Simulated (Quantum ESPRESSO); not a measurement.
## KI: pressure against volume, fitted and tested on a withheld row

System: KI, 1 K and 1 I in the cell, space group Fm-3m. From the study “KI (Fm-3m): phonon deformation potentials, worked out”.

Method: DFT LDA, scalar-relativistic, plane waves, PseudoDojo norm-conserving pseudopotentials (Quantum ESPRESSO 7.5). Settings shared by all rows: cutoff 79 Ry, 8×8×8 k-mesh, fixed occupations, SCF threshold 1.00e-12 Ry.

Each row is one run; the cell is scaled evenly and the fractional positions agree within 0.0002.

Computed values, one withheld (times on 4 MPI ranks of Arm Neoverse V2, shared host):

| volume (Å³/atom) | pressure (GPa) | time |
| --- | --- | --- |
| 37.23 | 1.151 | 12 s |
| 38.418 | 0.523 | 12 s |
| 39.606 | -0.003 | 13 s |
| 40.794 | ? | 13 s |
| 41.982 | -0.809 | 14 s |

**Question.** What pressure should the row at volume = 40.794 Å³/atom hold? Fit a suitable law to the other rows.

**Law.** The bulk modulus is B = −dP/d ln V, and it changes with volume, so the pressure is fitted as a parabola in u = ln(V/39.606). In symbols, P = c0 + c1 u + c2 u², with pressure in GPa.

**Fit.** Least squares on 4 rows gives c0 = -0.0046372, c1 = -16.1613 and c2 = 40.5069.

```csv
volume (Å³/atom),u,computed,fit,computed − fit
37.23,-0.061866,1.151,1.1502,0.0008
38.418,-0.030455,0.523,0.5251,-0.0021
39.606,0,-0.003,-0.0046,0.0016
41.982,0.05826,-0.809,-0.8087,-0.0003
```

At V = 39.606, where u = 0, the slope gives B = −dP/d ln V = 16.2 GPa. The fit crosses zero pressure at u = -2.9e-4, V = 39.59 Å³/atom.

**Prediction.** At volume = 40.794 Å³/atom, u = 0.029554, so the law predicts -0.4469 GPa. The computed value is -0.442 GPa, 0.0049 above the prediction (1.1 % of it). The row lies between fitted rows, so this is an interpolation.

[Host names and launcher messages were left out of these logs when they were recorded.]

[Logs are printed without paths, hosts, clocks, repeated set-up lines and the standing remarks that a program may print on its own settings, such as how far it seeks lower states.]

[Hosts, paths, dates, database ids (printed as entryN), source tags and the programs' standing remarks are cut or masked in the printed files.]
